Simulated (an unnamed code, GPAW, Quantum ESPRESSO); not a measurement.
## Bands by layer and vacuum level of bilayer T-SnO2

Wanted: the bands by layer, the work function or ionisation potential, and valence spectra of bilayer T-SnO2.

Main program and level: unnamed code, Quantum ESPRESSO 7.5 and GPAW 26.7.0; DFT, PBEsol, plane-wave PAW, default files, scalar-relativistic, in the first sound run; inputs show where later runs differ.

## Step 1: The starting structure

It takes space group P6_3/mmc (No. 194, hexagonal). Conventional cell: a = 3.231 Å, b = 3.231 Å, c = 10.791 Å, α = 90.00°, β = 90.00°, γ = 120.00°. Sn has 6 O at 2.12 Å nearest. Nearest to O lie 3 Sn at 2.12 Å. Farther neighbours and most contacts between anions are not listed.

## Step 2: The crystal that the slab is cut from

The crystal itself, as given and without relaxation, is the reference for what the surface changes.

input.yaml reads:

```yaml
crystal:
  lattice:
    - [3.2305756168, 0.0, 0.0]
    - [-1.6152878084, 2.797760553, 0.0]
    - [0.0, 0.0, 10.790562]
  atoms:
    - { symbol: Sn, position: [0.0, 0.0, 0.0] }
    - { symbol: Sn, position: [0.0, 0.0, 0.5] }
    - { symbol: O, position: [0.3333333333, 0.6666666667, 0.905862] }
    - { symbol: O, position: [0.3333333333, 0.6666666667, 0.594138] }
    - { symbol: O, position: [0.6666666667, 0.3333333333, 0.094138] }
    - { symbol: O, position: [0.6666666667, 0.3333333333, 0.405862] }
kpoints:
  mp_grid: { grid: [12, 12, 2] }
scf:
  occupations: { method: fermi_dirac, width: 0.02 }
  n_extra_bands: 4
hamiltonian:
  xc: pbesol
  pseudopotentials: { kind: paw }
output:
  forces: true
  stress: true
```

Started as:

```
> dft run input.yaml --threads 8 --pin off --max-ram 14336MiB --backend cpu --events-out ev --progress --plain --runs-dir out
```

Numbers of over 12 decimals in the logs are rounded to 6 here.

The program printed:

```text
scf.n_extra_bands = 4 over 26 filled bands (N_el = 52.0): the run solves 30 bands
Engine: dft, aarch64-unknown-linux-gnu
Pseudopotentials: kind: paw
Pseudopotential: Sn, paw, valence charge 14, recommended cutoff 420 eV (normal), Sn.paw
Pseudopotential: O, paw, valence charge 6, recommended cutoff 420 eV (normal), O.paw
Functional definition: PBEsol
  exchange = pbesol_x
  correlation = pbesol_c
Crystal: 6 atoms, lattice volume = 97.529 Å³
Basis set: ecut = 420 eV, 1933 PW (Γ), exchange–correlation on 48×48×150 points (8 copies of the dense FFT grid, shifted against one another)
Bands: 30, of which v1, the nominal top of the filled ones, is band 26 counted from 1 (25 counted from 0)
Symmetry: 24 space group operations
Space group: P63/mmc (ITA 194), of the structure as read, at distance tolerance 4.6e-5 Å
k-points: 38 of 288
Non-local potential: Sn, projectors of the file, l = 0: 2, l = 1: 2, l = 2: 2, l = 3: 2
Non-local potential: O, projectors of the file, l = 0: 2, l = 1: 2, l = 2: 1
PAW form: soft (Blöchl's): semilocal exchange-correlation on the pseudo side does not see the compensation charge
PAW frozen core: Sn, regenerated for the run's functional, and the local potential with it (the file was generated under x = pbe(κ = 0.804, μ = 0.219515), c = pbe(β = 0.066725))
PAW frozen core: O, regenerated for the run's functional, and the local potential with it (the file was generated under x = pbe(κ = 0.804, μ = 0.219515), c = pbe(β = 0.066725))
PAW one-centre angular grid: Sn, 590 points (default); XC on 64 Gauss nodes
PAW one-centre angular grid: O, 110 points (default); XC on 64 Gauss nodes
Initial density: superposition of atomic densities (neutral atoms: chi_scale 0, normalization atom), corrected by the library's trained network
Initial wavefunctions: pseudopotential atomic-orbital guess
Functional: x = pbesol(κ = 0.804, μ = 0.123457), c = pbesol(β = 0.046)
SCF iter   1: F=—  HF=-14141.954635 eV  |F-HF|=—  |Δ(HF+E_count)|=         —  Δρ=1.32e-2  dr2=1.42e-1  ethr=1.77e-3  ⟨swp⟩=6.9  Hψ=5195  notcnv=0
preconditioner: auto → Resta (q_TF=auto, 2.457 Å⁻¹)  ε∞=3.5  [insulator: Δε(μ)=1.955 eV  Ē_g=17.308 eV  σ=0.020 eV  W_gap=1.00  n_scr=26 (ndim 8)  ℏωp=27.1 eV  f_vac=0.255  D(μ)=0.00/eV (n_scr^D=0)  ε∞_Penn≈3.5]
SCF iter   2: F=—  HF=-14141.918839 eV  |F-HF|=—  |Δ(HF+E_count)|=   3.58e-2  Δρ=2.71e-3  dr2=3.05e-3  ethr=2.74e-4  ⟨swp⟩=2.1  Hψ=2012  notcnv=0
SCF iter   3: F=—  HF=-14141.918461 eV  |F-HF|=—  |Δ(HF+E_count)|=   3.78e-4  Δρ=1.10e-3  dr2=6.02e-4  ethr=5.86e-6  ⟨swp⟩=2.0  Hψ=2231  notcnv=0
SCF iter   4: F=—  HF=-14141.918599 eV  |F-HF|=—  |Δ(HF+E_count)|=   1.38e-4  Δρ=2.40e-4  dr2=4.94e-5  ethr=1.16e-6  ⟨swp⟩=2.6  Hψ=2161  notcnv=0
SCF iter   5: F=—  HF=-14141.918627 eV  |F-HF|=—  |Δ(HF+E_count)|=   2.83e-5  Δρ=3.61e-5  dr2=1.11e-6  ethr=9.49e-8  ⟨swp⟩=2.0  Hψ=1547  notcnv=0
SCF iter   6: F=-14141.918629 eV  HF=-14141.918629 eV  |F-HF|=6.83e-8  |Δ(HF+E_count)|=   1.98e-6  Δρ=7.02e-6  dr2=5.15e-8  ethr=1.92e-10  ⟨swp⟩=5.9  Hψ=5099  notcnv=0
SCF 1 converged in 6 iterations: F = -14141.918629 eV  dr2 = 5.15e-8
  greatest PAW one-centre occupation: 0.996 electrons in one spin orbital (limit 2), on the Sn atom at site 1 (counted from 0), in its partial waves of l = 2
SCF converged after 6 iterations
Free energy (F): -14141.918629 eV
Harris-Foulkes:  -14141.918629 eV  (|F-HF|=6.83e-8)
Internal energy: -14141.918629 eV  (E = F + TS)
E sigma→0 (E₀):  -14141.918629 eV
Fermi energy:    5.540312 eV
--- Per-component energies (eV) ---
  E_band       = -348.813303
  E_kinetic    = 1072.536518
  E_local      = -4923.957146  (includes V_loc(G=0)·N_el)
  E_nonlocal   = 137.237484
  E_hartree    = 2403.689407
  E_xc         = -1043.157764
  E_vxc        = -560.561739  (∫ρ·V_xc dr)
  E_paw        = -8758.210169  (= ΣΔE_a)
  E_vpaw       = -881.464465  (= ΣTr[D̂ρ^β])
  E_aug_tail   = 0.009622  (compensation charges beyond the density's cutoff)
  E_ewald      = -3030.777412
  E_core_change = 0.710831  (= ΣΔE_core)
  E_smearing   = -0.000000  (= −TS)
  E_closure    = 0.000000  (closes the sum)
  Σ components = -14141.918629   (vs F -14141.918629, Δ=0.00e0)
--- Forces (eV/Å), atoms counted from 1 ---
  atom   1  Sn    -0.00000000     0.00000000     0.00000000
  atom   2  Sn    -0.00000000     0.00000000     0.00000000
  atom   3  O      0.00000000     0.00000000     0.38207380
  atom   4  O      0.00000000     0.00000000    -0.38207380
  atom   5  O      0.00000000    -0.00000000    -0.38207380
  atom   6  O      0.00000000    -0.00000000     0.38207380
  max |Σ_I F_I| component: 9.25e-18 eV/Å
--- Stress (GPa, compression-positive) ---
       -5.436523       0.000000       0.000000
        0.000000      -5.436523       0.000000
        0.000000       0.000000      -1.984736
  P = ⅓ Tr σ = -4.2859 GPa (-42.859 kbar)
```

Elapsed: 1.2 s, on 8 threads of Arm Neoverse V2, shared host; peak memory 0.5 GiB.

Reading the cycles: dr2 is the Hartree energy of the density residual (eV), the measure of convergence; HF is the Harris–Foulkes estimate of the energy, which meets the free energy F at convergence.

This step gave:

* free energy: -14141.9186 eV
* Fermi energy: 5.540 eV
* gap by band count: 2.068 eV
* symmetry operations: 24
* pressure: -4.286 GPa

At this lattice the functional leaves a pressure of -4.3 GPa, which narrows the bands against the functional's own equilibrium.

The run ends at a pressure of -4.29 GPa, with forces up to 0.38 eV/Å.

## Step 3: Relaxing the atoms

System of this step: SnO2. The cell holds 6 atoms: 4 O and 2 Sn. Cell: a = 3.231 Å, b = 3.231 Å, c = 22.427 Å, α = 90.0°, β = 90.0°, γ = 120.0°. It derives from SnO2. How the cell was made: sheets cut from a layered crystal; 2 sheets. Regions: L1, 1 atom (1 O); L2, 1 atom (1 Sn); L3, 1 atom (1 O); mid, 1 atom (1 O); rest, 2 atoms (1 Sn and 1 O). Vacuum lies along c.

Levels and vacuum steps follow bond lengths, so the atoms are relaxed first. A dispersion term is on, which sets the spacing of the sheets.

input.yaml reads:

```yaml
crystal:
  lattice:
    - [3.230575617, 0.0, 0.0]
    - [-1.615287808, 2.797760553, 0.0]
    - [0.0, 0.0, 22.4268848511]
  atoms:
    - { symbol: O, position: [0.666666667, 0.333333333, 0.665579948] }
    - { symbol: Sn, position: [0.0, 0.0, 0.62028601] }
    - { symbol: O, position: [0.333333333, 0.666666667, 0.574992072] }
    - { symbol: O, position: [0.333333333, 0.666666667, 0.425007928] }
    - { symbol: Sn, position: [0.0, 0.0, 0.37971399] }
    - { symbol: O, position: [0.666666667, 0.333333333, 0.334420052] }
kpoints:
  mp_grid: { grid: [6, 6, 1] }
scf:
  occupations: { method: fermi_dirac, width: 0.02 }
  n_extra_bands: 8
hamiltonian:
  xc: pbesol
  pseudopotentials: { kind: paw }
  dispersion: d3bj
output:
  forces: true
  write_potential: true
  volumetric_format: []
relax:
  f_tol: 0.03
  max_steps: 45
```

The program printed:

```text
[...]
Crystal: 6 atoms, lattice volume = 202.703 Å³
Basis set: ecut = 420 eV, 4011 PW (Γ), exchange–correlation on 48×48×300 points (8 copies of the dense FFT grid, shifted against one another)
Bands: 34, of which v1, the nominal top of the filled ones, is band 26 counted from 1 (25 counted from 0)
Symmetry: 12 space group operations
[...]
k-points: 7 of 36 (time reversal used)
[...]
SCF iter   1: F=—  HF=-14142.627707 eV  |F-HF|=—  |Δ(HF+E_count)|=         —  Δρ=9.51e-3  dr2=1.58e-1  ethr=1.77e-3  ⟨swp⟩=9.3  Hψ=1325  notcnv=0
[...]
SCF iter   6: F=-14142.586537 eV  HF=-14142.586526 eV  |F-HF|=1.02e-5  |Δ(HF+E_count)|=   2.15e-5  Δρ=6.35e-5  dr2=3.43e-6  ethr=4.33e-8  ⟨swp⟩=12.7  Hψ=2372  notcnv=0
SCF 1 converged in 6 iterations: F = -14142.586537 eV  dr2 = 3.43e-6
[...]
relax step   1: F+E_penalty+E_count = -14142.58653654 eV  Δ(F+E_penalty+E_count) = +0.000e0 eV  max|allowed force component| = 3.802e-1 eV/Å  Δτ_max = 0.0000 Å  (6 SCF iters, dr2 threshold 2.25e-5 eV, accepted)
[...]
iter 1 solved again at ethr=7.93e-4 eV; its pass at ethr=3.10e-3 eV (dr2=4.12e-1 eV) is discarded
[...]
SCF iter   7: F=-14142.619725 eV  HF=-14142.619723 eV  |F-HF|=1.99e-6  |Δ(HF+E_count)|=   1.38e-5  Δρ=4.88e-5  dr2=2.04e-6  ethr=1.74e-8  ⟨swp⟩=14.3  Hψ=2477  notcnv=0
SCF 2 converged in 7 iterations: F = -14142.619725 eV  dr2 = 2.04e-6
relax step   2: F+E_penalty+E_count = -14142.61972483 eV  Δ(F+E_penalty+E_count) = -3.319e-2 eV  max|allowed force component| = 1.367e-2 eV/Å  Δτ_max = 0.1947 Å  (7 SCF iters, dr2 threshold 9.03e-6 eV, accepted)
[...]
SCF iter   5: F=-14142.619725 eV  HF=-14142.619725 eV  |F-HF|=1.10e-9  |Δ(HF+E_count)|=   3.65e-8  Δρ=1.78e-6  dr2=4.14e-9  ethr=1.92e-10  ⟨swp⟩=9.7  Hψ=1771  notcnv=0
SCF 3 converged in 5 iterations: F = -14142.619725 eV  dr2 = 4.14e-9
relax step   3: F+E_penalty+E_count = -14142.61972517 eV  Δ(F+E_penalty+E_count) = -3.430e-7 eV  max|allowed force component| = 1.396e-2 eV/Å  Δτ_max = 0.0000 Å  (5 SCF iters, accepted)
NSCF: frozen V_eff on 7 k-points
the band table was solved once a step of the walk had ended and its energy, with any forces and stress, was formed, with the checks that follow a solve (1521 applications of the Hamiltonian). They found nothing against the state; the energy, forces and stress were not computed again (output.eigenvalues in the input reference)
WARN: The output density's exchange-correlation potential varies sharply where the density is thin. Do not read a vacuum level from v_tot or v_xc, or from such a field of the output density. On a cell that repeats whose density bears no net charge and no dipole along the vacuum's axis use v_es (v_loc + v_h of the components); under efield.dipole_correction with no amplitude use v_es + v_field, which holds any externa [...]
SCF converged after 5 iterations
Free energy (F): -14142.619725 eV
[...]
Internal energy: -14142.619725 eV  (E = F + TS)
E sigma→0 (E₀):  -14142.619725 eV
Fermi energy:    -0.927656 eV
[...]
--- Forces (eV/Å), atoms counted from 1 ---
  atom   1  O      0.00000000    -0.00000000     0.00946957
  atom   2  Sn    -0.00000000    -0.00000000     0.00382725
  atom   3  O     -0.00000000     0.00000000    -0.01395625
  atom   4  O     -0.00000000     0.00000000     0.01395625
  atom   5  Sn    -0.00000000    -0.00000000    -0.00382725
  atom   6  O      0.00000000    -0.00000000    -0.00946957
  max |Σ_I F_I| component: 1.84e-17 eV/Å
--- Band table (eV; the first three rows and the last of 7) ---
  k-point 0: bands = [... 22 lower, -3.0170, -2.9947, -2.9947, -2.5999, 0.1691, 0.6444, 3.3768, 3.6286, ... 4 higher]
  k-point 1: bands = [... 22 lower, -2.7775, -2.7504, -2.5825, -2.2591, 1.4000, 1.7000, 4.1379, 4.4588, ... 4 higher]
  k-point 2: bands = [... 22 lower, -2.6423, -2.6086, -2.4668, -2.1649, 2.9157, 3.0189, 4.7484, 5.2232, ... 4 higher]
  k-point 6: bands = [... 22 lower, -2.5320, -2.3551, -2.3055, -2.1221, 4.0874, 4.1038, 7.1133, 7.6345, ... 4 higher]
--- Relaxed structure (3 steps of the walk, 3 accepted, 0 SCFs on fresh bases) ---
  F+E_penalty+E_count = -14142.61972517 eV   max|allowed force component| = 1.396e-2 eV/Å
  atoms:
    - { symbol: O, position: [0.666667, 0.333333, 0.656898] }
    - { symbol: Sn, position: [0, 0, 0.612936] }
    - { symbol: O, position: [0.333333, 0.666667, 0.569083] }
    - { symbol: O, position: [0.333333, 0.666667, 0.430917] }
    - { symbol: Sn, position: [0, 0, 0.387064] }
    - { symbol: O, position: [0.666667, 0.333333, 0.343102] }
```

It took 1.6 s on 8 threads; peak memory 0.55 GiB; 10 s of CPU time.

The steps of the relaxation:

| step | energy less that of the first step (eV) | largest force component (eV/Å) |
| --- | --- | --- |
| 1 | 0.0000 | 0.3802 |
| 2 | -0.0332 | 0.0137 |
| 3 | -0.0332 | 0.0140 |

The run keeps the 12 symmetry operations that it works with, so distortions that break them were not tested.

The atoms that moved most (Å):

| atom | dx | dy | dz | length |
| --- | --- | --- | --- | --- |
| O1 | 0.000 | 0.000 | -0.195 | 0.195 |
| O6 | 0.000 | 0.000 | 0.195 | 0.195 |
| Sn2 | 0.000 | 0.000 | -0.165 | 0.165 |
| Sn5 | 0.000 | 0.000 | 0.165 | 0.165 |
| O4 | 0.000 | 0.000 | 0.133 | 0.133 |
| O3 | 0.000 | 0.000 | -0.133 | 0.133 |

Final coordinates:

```xyz
6
Lattice="3.2306 0.0000 0.0000 -1.6153 2.7978 0.0000 0.0000 0.0000 22.4269" Properties=species:S:1:pos:R:3
O     1.6153    0.9326   14.7322
Sn    0.0000    0.0000   13.7462
O     0.0000    1.8652   12.7628
O     0.0000    1.8652    9.6641
Sn    0.0000    0.0000    8.6806
O     1.6153    0.9326    7.6947
```

A gap read on the k-mesh alone can miss the band edges.

Numbers from this step:

- free energy: -14142.6197 eV
- Fermi energy: -0.9277 eV
- symmetry operations: 12
- gap on the k-mesh: 2.245 eV
- ionisation potential, upper face: 8.155 eV
- upper vacuum level less the lowest empty level (Kohn–Sham affinity): 5.910 eV
- ionisation potential, lower face: 8.155 eV

The relaxation ends 5.5 meV an atom lower, with a largest force component of 0.014 eV/Å.

## Step 4: Bands by layer

The main run: bands along the zone's path, each state's share in the top and middle regions, the DOS and the planar potential.

input.yaml reads:

```yaml
crystal:
  lattice:
    - [3.2305756169, -3.0e-10, 0.0]
    - [-1.6152878082, 2.7977605532, 0.0]
    - [0.0, 0.0, 22.4268848511]
  atoms:
    - { symbol: O, position: [0.6666666667, 0.3333333333, 0.6568982391] }
    - { symbol: Sn, position: [0.0, 0.0, 0.6129361839] }
    - { symbol: O, position: [0.3333333333, 0.6666666667, 0.569082962] }
    - { symbol: O, position: [0.3333333333, 0.6666666667, 0.430917038] }
    - { symbol: Sn, position: [0.0, 0.0, 0.3870638161] }
    - { symbol: O, position: [0.6666666667, 0.3333333333, 0.3431017609] }
kpoints:
  mp_grid: { grid: [12, 12, 1] }
scf:
  occupations: { method: fermi_dirac, width: 0.02 }
  n_extra_bands: 8
hamiltonian:
  xc: pbesol
  pseudopotentials: { kind: paw }
output:
  forces: true
  write_potential: true
  volumetric_format: []
  efg: { contact_densities: true }
  dos:
    projected: true
    de: 0.05
    e_range: [-30, 12]
    method: { smearing: { sigma: 0.12, scheme: gaussian } }
  eigenstates:
    kpoints:
      - [0.33333333, 0.33333333, 0.0]
      - [0.31666667, 0.31666667, 0.0]
      - [0.3, 0.3, 0.0]
      - [0.28333333, 0.28333333, 0.0]
      - [0.26666667, 0.26666667, 0.0]
      - [0.25, 0.25, 0.0]
      # [... 40 more points ...]
      - [0.36666667, 0.26666667, 0.0]
      - [0.35, 0.3, 0.0]
    e_range: [-8.0, 6.0]
    unfold:
      supercell_matrix: [[1, 0, 0], [0, 1, 0], [0, 0, 1]]
      layers: { axis: 3, edges: [0.156063, 0.41721, 0.58279, 0.583236, 0.843937] }
```

The program printed:

```text
[...]
Sn: output.efg is read without spin–orbit coupling, which moves field gradients at and beside such atoms by some per cent and up to a factor of two; PAW files take it under magnetization.noncollinear and magnetization.spin_orbit
[...]
Crystal: 6 atoms, lattice volume = 202.703 Å³
Basis set: ecut = 420 eV, 4011 PW (Γ), exchange–correlation on 48×48×300 points (8 copies of the dense FFT grid, shifted against one another)
Bands: 34, of which v1, the nominal top of the filled ones, is band 26 counted from 1 (25 counted from 0)
Symmetry: 12 space group operations
[...]
k-points: 19 of 144 (time reversal used)
[...]
SCF iter   1: F=—  HF=-14141.968294 eV  |F-HF|=—  |Δ(HF+E_count)|=         —  Δρ=9.32e-3  dr2=1.50e-1  ethr=1.77e-3  ⟨swp⟩=10.3  Hψ=3654  notcnv=0
[...]
SCF iter   9: F=-14141.929090 eV  HF=-14141.929090 eV  |F-HF|=7.00e-9  |Δ(HF+E_count)|=   9.73e-8  Δρ=1.92e-6  dr2=8.52e-9  ethr=1.72e-10  ⟨swp⟩=12.6  Hψ=5370  notcnv=0
SCF 1 converged in 9 iterations: F = -14141.929090 eV  dr2 = 8.52e-9
[...]
SCF converged after 9 iterations
an eigenvalue changed by more than its tolerance at an iteration that met the thresholds in force, so the SCF went on 1 time: the last check found none over its tolerance
Free energy (F): -14141.929090 eV
[...]
Internal energy: -14141.929090 eV  (E = F + TS)
E sigma→0 (E₀):  -14141.929090 eV
Fermi energy:    -0.912690 eV
[...]
--- Forces (eV/Å), atoms counted from 1 ---
  atom   1  O      0.00000000    -0.00000000     0.02315620
  atom   2  Sn    -0.00000000     0.00000000     0.07226937
  atom   3  O     -0.00000000     0.00000000    -0.00215067
  atom   4  O     -0.00000000     0.00000000     0.00215067
  atom   5  Sn    -0.00000000     0.00000000    -0.07226937
  atom   6  O      0.00000000    -0.00000000    -0.02315620
  max |Σ_I F_I| component: 5.75e-17 eV/Å
--- PAW observables at the nuclei: V_zz in 10²¹ V/m², potentials from the cell's mean, atoms counted from 1 ---
  atom   1  O  V_zz =    -7.213720   η = 0.0000   by run symmetry: allowed
            electrostatic potential = -614.182169 V   contact ρ = 2145.514670 e/Å³
  atom   2  Sn V_zz =   +13.571559   η = 0.0000   by run symmetry: allowed
            electrostatic potential = -8161.581154 V   contact ρ = 1234470.778876 e/Å³
  atom   3  O  V_zz =    -7.329694   η = 0.0000   by run symmetry: allowed
            electrostatic potential = -614.174379 V   contact ρ = 2145.566144 e/Å³
  atom   4  O  V_zz =    -7.329694   η = 0.0000   by run symmetry: allowed
            electrostatic potential = -614.174379 V   contact ρ = 2145.566144 e/Å³
  atom   5  Sn V_zz =   +13.571559   η = 0.0000   by run symmetry: allowed
            electrostatic potential = -8161.581154 V   contact ρ = 1234470.778876 e/Å³
  atom   6  O  V_zz =    -7.213720   η = 0.0000   by run symmetry: allowed
            electrostatic potential = -614.182169 V   contact ρ = 2145.514670 e/Å³
--- Band table (eV; the first three rows and the last of 19) ---
  k-point 0: bands = [... 22 lower, -3.0180, -2.9957, -2.9957, -2.6006, 0.1685, 0.6438, 3.3762, 3.6280, ... 4 higher]
  k-point 1: bands = [... 22 lower, -2.9111, -2.8874, -2.7303, -2.4158, 0.5498, 0.9630, 3.6061, 3.8750, ... 4 higher]
  k-point 2: bands = [... 22 lower, -2.7785, -2.7513, -2.5833, -2.2599, 1.3994, 1.6993, 4.1373, 4.4582, ... 4 higher]
  k-point 18: bands = [... 22 lower, -2.5328, -2.3559, -2.3063, -2.1229, 4.0866, 4.1029, 7.1127, 7.6338, ... 4 higher]
```

Run time: 6 s. Hardware: 8 threads; peak memory 0.81 GiB; 42 s of CPU time.

This step gave:

```
free energy                                                         : -14141.9291 eV
Fermi energy                                                        : -0.9127 eV
gap on the k-mesh                                                   : 2.219 eV
zero of energy                                                      : valence-band maximum
share of occupied states in no projected shell                      : 0.0051 of the occupied states in the window
ionisation potential, upper face                                    : 8.129 eV
upper vacuum level less the lowest empty level (Kohn–Sham affinity) : 5.911 eV
ionisation potential, lower face                                    : 8.129 eV
```

A(k,E), total over k along the path and E. Zero: valence-band maximum.

Ten even steps from '0' (0.0 eV⁻¹) to '9' (8.6 eV⁻¹), each cell a mean:
```
000000210000000000221000000000
000000021000000002100000000000
000000002100000120000000000000
000000000120001200000000000000
000000000012221000000000000000
000000000001110000000000000000
000000000000000000000000000000
000000000000000000000000000000
000000000000000000000000000000
333222211100000112222222222333
444433333443334555555555555444
000012456668986422122222200000
000023211157776422222222231000
002310013530002542000000002200
331002334100000133331000000133
001331130000000002312333321000
664113200133333100132000013566
012320002200000220001333333210
000000021000000012000000000000
000001310000000000210000000000
000022000000000000022000000000
113310000000000000001333333211
```
Columns: k along the path (Å⁻¹) from 0 to 3.07; rows upwards: E (eV) from -6.56 to 4.99.

[end of part 1 of 8]

[Logs are printed without paths, hosts, clocks, repeated set-up lines and the standing remarks that a program may print on its own settings, such as how far it seeks lower states.]

[Hosts, paths, dates, database ids (printed as entryN), source tags and the programs' standing remarks are cut or masked in the printed files.]

[Maps of the electrostatic potential energy from the unnamed code leave out the sawtooth potential of an applied field or a dipole correction, so their vacuum need not be flat; work functions include it.]
